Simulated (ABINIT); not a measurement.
# CdS (Greenockite): Bethe-Salpeter spectra with ABINIT

Wanted: excitons and ε₂ of CdS (Greenockite), with cost.

Method: PBE and many-body steps on it, plane waves, in ABINIT 10.8.3.

Report form: the programs' logs are mostly left out.

## 1. The starting structure

It takes space group P6_3mc (No. 186, hexagonal). The conventional cell has a = 4.137 Å, b = 4.137 Å, c = 6.714 Å, α = 90.00°, β = 90.00°, γ = 120.00°. Nearest to Cd lie 4 S at 2.52 to 2.53 Å. Nearest to S lie 4 Cd at 2.52 to 2.53 Å. Farther neighbours and most contacts between anions are not listed.

The cell and positions come from the Crystallography Open Database and are kept as given unless a step says otherwise.

## 2. Empty states on the mesh, 3×3×2 mesh, 125 bands

This step: ABINIT 10.8.3; DFT, PBE, plane waves, norm-conserving pseudopotentials.

The sums over transitions need many empty states on a uniform mesh; this step solves for them.

Contents of run.abi:

```
acell 3*1.0 Angstrom
rprim 
  4.137000000025 -0.000000000006 0.000000000000
  -2.068500000008 3.582747095481 0.000000000000
  0.000000000000 0.000000000000 6.714400000000
ntypat 2
znucl 48 16
natom 4
typat 1 1 2 2
xred 
  0.666666666667 0.333333333333 0.000000000000
  0.333333333333 0.666666666667 0.500000000000
  0.666666666667 0.333333333333 0.375000000000
  0.333333333333 0.666666666667 0.875000000000
pp_dirpath "pseudos"
pseudos "Cd.upf, S.upf"
ecut 47
ngkpt 3 3 2
nshiftk 1
shiftk 0 0 0
kptopt 1
chksymbreak 0
iscf -2
irdden 1
istwfk *1
nband 125
nbdbuf 10
tolwfr 1e-09
nstep 60
prtvol 0
indata_prefix "in"
outdata_prefix "out"
tmpdata_prefix "tmp"
```

Started as:

```sh
OMP_NUM_THREADS=1 mpirun -n 4 abinit run.abi > log
```

Elapsed: 2 min, on 4 MPI ranks of Intel Xeon Platinum 8488C (Sapphire Rapids), shared host; peak memory 0.51 GiB.

Numbers from this step:

```
gap                                                           : 1.198 eV
k of the valence top                                          : 0, 0, 0
k of the conduction bottom                                    : 0, 0, 0
least direct gap                                              : 1.198 eV
k points computed                                             : 6
lowest point of the top converged band, above the valence top : 47.48 eV
```

On this mesh the gap is 1.198 eV.

The density comes from a self-consistent run that is not shown.

## 3. Screening, 3×3×2 mesh, 115 bands, screening to 119.7 eV

The RPA dielectric matrix is built and inverted for each q.

This step: RPA screening on PBE, plane waves, norm-conserving pseudopotentials.

Changes to run.abi since step 2:

```diff
@@ -22,10 +22,11 @@
 chksymbreak 0
-iscf -2
-irdden 1
 istwfk *1
-nband 125
-nbdbuf 10
-tolwfr 1e-09
-nstep 60
-prtvol 0
+occopt 1
+irdwfk 1
+optdriver 3
+nband 115
+ecuteps 4.4
+inclvkb 2
+awtr 1
+symchi 1
 indata_prefix "in"
```

The job ended after 55 s (4 MPI ranks; peak memory 1.4 GiB).

Numbers from this step:

```
ε∞ with local fields, on this mesh, along the program's q direction : 13.55
the same without local fields                                       : 14.36
plasma frequency                                                    : 26.84 eV
plane waves in the screening matrix                                 : 311
```

Local fields lower ε∞ by 6 %. On a Γ-centred mesh this coarse the value itself is usually too large, while a short band sum pulls it down.

## 4. Self-energy, 3×3×2 mesh, 115 bands, screening to 119.7 eV

The self-energy is evaluated for the states that the input lists, and the levels follow from it, in one-shot runs by the linearised quasiparticle equation.

This step: G0W0 on PBE, plane waves, norm-conserving pseudopotentials.

Changes to run.abi since step 3:

```diff
@@ -25,8 +25,15 @@
 irdwfk 1
-optdriver 3
+optdriver 4
 nband 115
+gwcalctyp 0
+ecutsigx 47
+symsigma 1
+nkptgw 1
+kptgw 
+  0.0000000000 0.0000000000 0.0000000000
+bdgw 
+  25 28
 ecuteps 4.4
-inclvkb 2
-awtr 1
-symchi 1
+irdscr 1
+ppmodel 1
 indata_prefix "in"
```

Wall time 7.6 s (4 MPI ranks); peak memory 1.2 GiB; 29 s of CPU time.

Numbers from this step:

- G0W0 gap on the points computed: 2.033 eV
- starting gap on the mesh: 1.198 eV
- k of the valence top: 0, 0, 0
- k of the conduction bottom: 0, 0, 0
- least direct G0W0 gap on the computed points: 2.033 eV

The gap on the mesh goes from 1.20 eV to 2.03 eV, a correction of +0.83 eV.

The gap opens by 0.835 eV; the next steps shift the empty bands rigidly by 0.835 eV.

## 5. Excitons

Light makes an electron and a hole together. The Bethe-Salpeter equation adds their screened attraction and their exchange, in a window of bands around the gap.

This step: Bethe-Salpeter equation on PBE with a scissors shift, plane waves, norm-conserving pseudopotentials.

Changes to run.abi since step 4:

```diff
@@ -25,15 +25,17 @@
 irdwfk 1
-optdriver 4
-nband 115
-gwcalctyp 0
-ecutsigx 47
-symsigma 1
-nkptgw 1
-kptgw 
-  0.0000000000 0.0000000000 0.0000000000
-bdgw 
-  25 28
-ecuteps 4.4
+optdriver 99
+bs_calctype 1
+mbpt_sciss 0.835 eV
+bs_loband 21
+nband 30
+bs_exchange_term 1
+bs_coulomb_term 11
+bs_coupling 0
+bs_algorithm 1
+bs_freq_mesh 0 8 0.05 eV
+zcut 0.15 eV
+ecuteps 4
+ecutwfn 23.5
+inclvkb 2
 irdscr 1
-ppmodel 1
 indata_prefix "in"
```

It took 14 s on 4 MPI ranks; peak memory 0.52 GiB; 57 s of CPU time.

This step gave:

```
direct gap of the transition levels                            : 2.033 eV
transitions in the window                                      : 432
first strong exciton (over a fiftieth of the strongest listed) : 1.816 eV
lowest state                                                   : 1.816 eV
binding of the lowest state below the direct gap               : 0.2172 eV
Coulomb term of one mesh cell                                  : 0.2484 eV
```

The binding is 0.87 times the screened Coulomb term of one mesh cell (0.25 eV), so it is not shown settled.

The lowest state lies at 1.816 eV, 0.217 eV under the direct gap.

Lines within 3 meV are set at the lowest of them, and the highest group, which the list may cut short, is left out. Exciton lines, with heights relative to the strongest:

```
position (eV)  lines merged  oscillator strength, relative
        1.816             2                            100
        1.872             1                             47
        2.583             2                            0.0
        3.347             2                            0.0
        3.487             1                            0.0
        3.764             2                             43
        3.859             2                            0.0
```

The ε₂ has structure finer than the step of the table below, so its rows give means over 0.25 eV, whole bins alone (the curve runs from 0 to 7.95 eV). Peaks (eV: height): BSE 1.850: 35.5, 3.750: 11.6, 4.550: 9.87, 5.350: 11.2, 6.200: 8.34, 7.200: 7.37; no electron-hole interaction 2.050: 30.9, 5.650: 13.3, 6.400: 12.5, 7.650: 9.67; Kohn-Sham, no shift 1.200: 30.5, 4.850: 13.1, 5.600: 12.4, 6.800: 9.73.

Mean over the three Cartesian directions of q; broadening 0.15 eV; transition window only. Limits: finite bands, cutoff and mesh; no spin-orbit coupling; coarse k mesh; exciton not shown settled in the k mesh. The ε₂ by photon energy; means over each step:

```
photon energy (eV)    BSE  no electron-hole interaction  Kohn-Sham, no shift
              0.25  0.151                        0.0936                0.445
              0.50  0.338                         0.204                 1.17
              0.75  0.618                         0.356                 3.08
              1.00   1.14                         0.604                 11.9
              1.25   2.40                          1.09                 25.0
              1.50   7.04                          2.32                 7.96
              1.75   26.4                          7.25                 2.54
              2.00   18.6                          24.5                 1.30
              2.25   4.81                          13.2                0.915
              2.50   2.08                          3.57                0.860
              2.75   1.33                          1.62                 1.15
              3.00   1.18                          1.04                 2.67
              3.25   1.55                         0.887                 6.27
              3.50   3.68                          1.02                 5.20
              3.75   9.71                          1.87                 4.42
              4.00   5.25                          5.48                 6.78
              4.25   4.84                          5.60                 5.33
              4.50   8.78                          4.50                 4.56
              4.75   7.22                          6.25                 10.3
              5.00   4.26                          5.88                 10.1
              5.25   8.29                          4.47                 6.88
              5.50   8.91                          7.76                 10.5
              5.75   4.86                          11.3                 7.49
              6.00   5.34                          7.73                 3.81
              6.25   6.72                          8.61                 4.88
              6.50   2.88                          9.87                 8.30
              6.75   2.91                          4.27                 9.27
              7.00   4.95                          4.30                 6.52
              7.25   7.03                          6.99                 4.45
              7.50   6.45                          9.33                 1.88
              7.75   4.64                          7.78                 1.78
```

## 6. Triplet (no exchange term)

Changes to run.abi since step 5:

```diff
@@ -29,4 +29,4 @@
 bs_loband 21
-nband 30
-bs_exchange_term 1
+nband 28
+bs_exchange_term 0
 bs_coulomb_term 11
@@ -34,3 +34,3 @@
 bs_algorithm 1
-bs_freq_mesh 0 8 0.05 eV
+bs_freq_mesh 0 6 0.05 eV
 zcut 0.15 eV
```

The job ended after 6.4 s (4 MPI ranks; peak memory 0.52 GiB; 25 s of CPU time).

The lowest triplet lies at 1.781 eV; without spin-orbit coupling triplets are dark, so no spectrum is read.

## 7. Beyond Tamm-Dancoff

Changes to run.abi since step 6:

```diff
@@ -30,5 +30,5 @@
 nband 28
-bs_exchange_term 0
+bs_exchange_term 1
 bs_coulomb_term 11
-bs_coupling 0
+bs_coupling 1
 bs_algorithm 1
```

Wall time 10 s (4 MPI ranks); peak memory 0.52 GiB.

This step gave:

| Property | Result |
| --- | --- |
| direct gap of the transition levels | 2.033 eV |
| transitions in the window | 216 |
| lowest state | 1.82 eV |
| binding of the lowest state below the direct gap | 0.2130 eV |
| Coulomb term of one mesh cell | 0.2484 eV |

The binding is 0.86 times the screened Coulomb term of one mesh cell (0.25 eV), so it is not shown settled.

The lowest state lies at 1.820 eV, 0.213 eV under the direct gap.

The ε₂ has structure finer than the step of the table below, so its rows give means over 0.2 eV, whole bins alone (the curve runs from 0 to 5.95 eV). Peaks (eV: height): BSE 1.85: 34.3, 3.75: 10.4, 4.55: 8.92, 5.35: 10.2; no electron-hole interaction 2.05: 30.9, 5.65: 13.2; Kohn-Sham, no shift 1.20: 30.5, 4.85: 13.0, 5.60: 12.0.

Mean over the three Cartesian directions of q; broadening 0.15 eV; transition window only. Limits: finite bands, cutoff and mesh; no spin-orbit coupling; coarse k mesh; exciton not shown settled in the k mesh. The ε₂ by photon energy; means over each step:

```
photon energy (eV)    BSE  no electron-hole interaction  Kohn-Sham, no shift
               0.2  0.114                        0.0731                0.341
               0.4  0.243                         0.154                0.804
               0.6  0.412                         0.254                 1.64
               0.8  0.660                         0.391                 3.73
               1.0   1.08                         0.596                 11.3
               1.2   1.91                         0.944                 27.0
               1.4   4.00                          1.63                 13.8
               1.6   11.5                          3.33                 4.50
               1.8   29.9                          9.21                 2.10
               2.0   17.6                          25.7                 1.27
               2.2   5.63                          17.1                0.938
               2.4   2.59                          5.40                0.828
               2.6   1.57                          2.41                0.892
               2.8   1.18                          1.42                 1.24
               3.0   1.08                          1.02                 2.54
               3.2   1.26                         0.873                 6.14
               3.4   2.05                         0.900                 5.51
               3.6   5.27                          1.17                 4.81
               3.8   9.26                          2.19                 4.55
               4.0   4.66                          5.60                 6.99
               4.2   4.01                          5.83                 5.53
               4.4   6.34                          5.02                 4.35
               4.6   8.25                          4.29                 5.63
               4.8   5.82                          6.89                 11.7
               5.0   3.70                          5.74                 9.83
               5.2   6.19                          4.58                 6.98
               5.4   9.36                          4.99                 7.85
               5.6   6.52                          10.9                 11.0
               5.8   3.86                          10.4                 5.16
```

## 8. Model screening

Changes to run.abi since step 7:

```diff
@@ -29,8 +29,8 @@
 bs_loband 21
-nband 28
+nband 30
 bs_exchange_term 1
-bs_coulomb_term 11
-bs_coupling 1
-bs_algorithm 1
-bs_freq_mesh 0 6 0.05 eV
+bs_coulomb_term 21
+bs_coupling 0
+bs_algorithm 2
+bs_freq_mesh 0 8 0.05 eV
 zcut 0.15 eV
@@ -39,3 +39,6 @@
 inclvkb 2
-irdscr 1
+mdf_epsinf 13.55
+irdden 1
+bs_haydock_niter 300
+bs_haydock_tol -0.02 0
 indata_prefix "in"
```

Elapsed: 14 s, on 4 MPI ranks; peak memory 0.52 GiB.

Numbers from this step:

```
direct gap of the transition levels : 2.033 eV
transitions in the window           : 432
Coulomb term of one mesh cell       : 0.2484 eV
```

The ε₂ has structure finer than the step of the table below, so its rows give means over 0.2 eV, whole bins alone (the curve runs from 0 to 7.95 eV). Peaks (eV: height): BSE 1.85: 33.2, 3.85: 9.49, 4.60: 8.68, 5.40: 12.5, 6.20: 9.59, 7.50: 8.03; no electron-hole interaction 2.05: 30.9, 5.65: 13.3, 6.40: 12.5, 7.65: 9.67; Kohn-Sham, no shift 1.20: 30.5, 4.85: 13.1, 5.60: 12.4, 6.80: 9.73.

Mean over the three Cartesian directions of q; broadening 0.15 eV; transition window only. Limits: finite bands, cutoff and mesh; no spin-orbit coupling; coarse k mesh; exciton not shown settled in the k mesh. Table of ε₂ by photon energy; means over each step:

```
photon energy (eV)    BSE  no electron-hole interaction  Kohn-Sham, no shift
               0.2  0.108                        0.0739                0.342
               0.4  0.231                         0.156                0.806
               0.6  0.390                         0.257                 1.65
               0.8  0.623                         0.394                 3.74
               1.0   1.01                         0.600                 11.3
               1.2   1.78                         0.949                 27.0
               1.4   3.68                          1.64                 13.8
               1.6   10.3                          3.33                 4.51
               1.8   28.1                          9.22                 2.11
               2.0   17.7                          25.7                 1.29
               2.2   5.62                          17.1                0.953
               2.4   2.55                          5.41                0.845
               2.6   1.53                          2.42                0.911
               2.8   1.13                          1.43                 1.26
               3.0   1.00                          1.04                 2.56
               3.2   1.09                         0.891                 6.17
               3.4   1.55                         0.920                 5.54
               3.6   3.31                          1.20                 4.84
               3.8   8.09                          2.21                 4.60
               4.0   6.23                          5.62                 7.04
               4.2   4.92                          5.86                 5.59
               4.4   5.22                          5.06                 4.42
               4.6   8.03                          4.33                 5.72
               4.8   6.59                          6.94                 11.8
               5.0   4.66                          5.80                 9.97
               5.2   5.98                          4.65                 7.16
               5.4   11.3                          5.07                 8.10
               5.6   9.07                          11.0                 11.4
               5.8   5.84                          10.5                 5.94
               6.0   5.83                          7.69                 3.71
               6.2   8.85                          7.35                 4.51
               6.4   4.87                          11.6                 6.64
               6.6   2.68                          6.89                 9.24
               6.8   2.93                          3.83                 9.25
               7.0   3.89                          4.29                 6.39
               7.2   6.37                          6.06                 5.03
               7.4   7.49                          9.13                 2.58
               7.6   6.79                          9.36                 1.53
               7.8   5.88                          6.92                 1.95
```

## 9. Empty states on the mesh, 6×6×4 mesh, 42 bands

This step: DFT, PBE, plane waves, norm-conserving pseudopotentials.

Contents of run.abi:

```
acell 3*1.0 Angstrom
rprim 
  4.137000000025 -0.000000000006 0.000000000000
  -2.068500000008 3.582747095481 0.000000000000
  0.000000000000 0.000000000000 6.714400000000
ntypat 2
znucl 48 16
natom 4
typat 1 1 2 2
xred 
  0.666666666667 0.333333333333 0.000000000000
  0.333333333333 0.666666666667 0.500000000000
  0.666666666667 0.333333333333 0.375000000000
  0.333333333333 0.666666666667 0.875000000000
pp_dirpath "pseudos"
pseudos "Cd.upf, S.upf"
ecut 47
ngkpt 6 6 4
nshiftk 1
shiftk 0.11 0.21 0.31
kptopt 3
chksymbreak 0
iscf -2
irdden 1
istwfk *1
nband 42
nbdbuf 4
tolwfr 1e-09
nstep 60
prtvol 0
indata_prefix "in"
outdata_prefix "out"
tmpdata_prefix "tmp"
```

Wall time 6.8 min (4 MPI ranks); peak memory 1.3 GiB.

Numbers from this step:

- gap: 1.516 eV
- k of the valence top: 0.0183, 0.035, 0.0775
- k of the conduction bottom: 0.0183, 0.035, 0.0775
- least direct gap: 1.516 eV
- k points computed: 144
- lowest point of the top converged band, above the valence top: 11.34 eV

On this mesh the gap is 1.516 eV.

## 10. Denser, shifted k mesh (6×6×4)

This step: Bethe-Salpeter equation on PBE with a scissors shift, plane waves, norm-conserving pseudopotentials.

Changes to run.abi since step 9:

```diff
@@ -22,10 +22,23 @@
 chksymbreak 0
-iscf -2
+istwfk *1
+occopt 1
+irdwfk 1
+optdriver 99
+bs_calctype 1
+mbpt_sciss 0.835 eV
+bs_loband 21
+nband 31
+bs_exchange_term 1
+bs_coulomb_term 21
+bs_coupling 0
+bs_algorithm 2
+bs_freq_mesh 0 8 0.05 eV
+zcut 0.15 eV
+ecuteps 3
+ecutwfn 23.5
+inclvkb 2
+mdf_epsinf 13.55
 irdden 1
-istwfk *1
-nband 42
-nbdbuf 4
-tolwfr 1e-09
-nstep 60
-prtvol 0
+bs_haydock_niter 300
+bs_haydock_tol -0.02 0
 indata_prefix "in"
```

Run time: 8.4 min. Hardware: 4 MPI ranks; peak memory 5.7 GiB; 33 min of CPU time.

Numbers from this step:

```
direct gap of the transition levels : 2.351 eV
transitions in the window           : 4320
Coulomb term of one mesh cell       : 0.1242 eV
```

(Part 1 of 2 ends here.)

[Paths, hosts, dates, memory and timing lines, banners, echoed tables and standing remarks are left out of the program output.]

[Logs are printed without paths, hosts, clocks, repeated set-up lines and the standing remarks that a program may print on its own settings, such as how far it seeks lower states.]

[Runs of the session that timed out or met a known fault of the program may be left out.]

[Hosts, paths, dates, database ids (printed as entryN), source tags and the programs' standing remarks are cut or masked in the printed files.]

[G0W0 gaps are taken among the corrected bands and points alone; a level outside them can change the order at an edge.]

[Where the unnamed code stands beside ABINIT at settings called matched, ABINIT's density can come from a denser mesh and the files from another edition; pairs whose starting gaps differed by over 0.03 eV were left out, so agreement reads better than it is.]
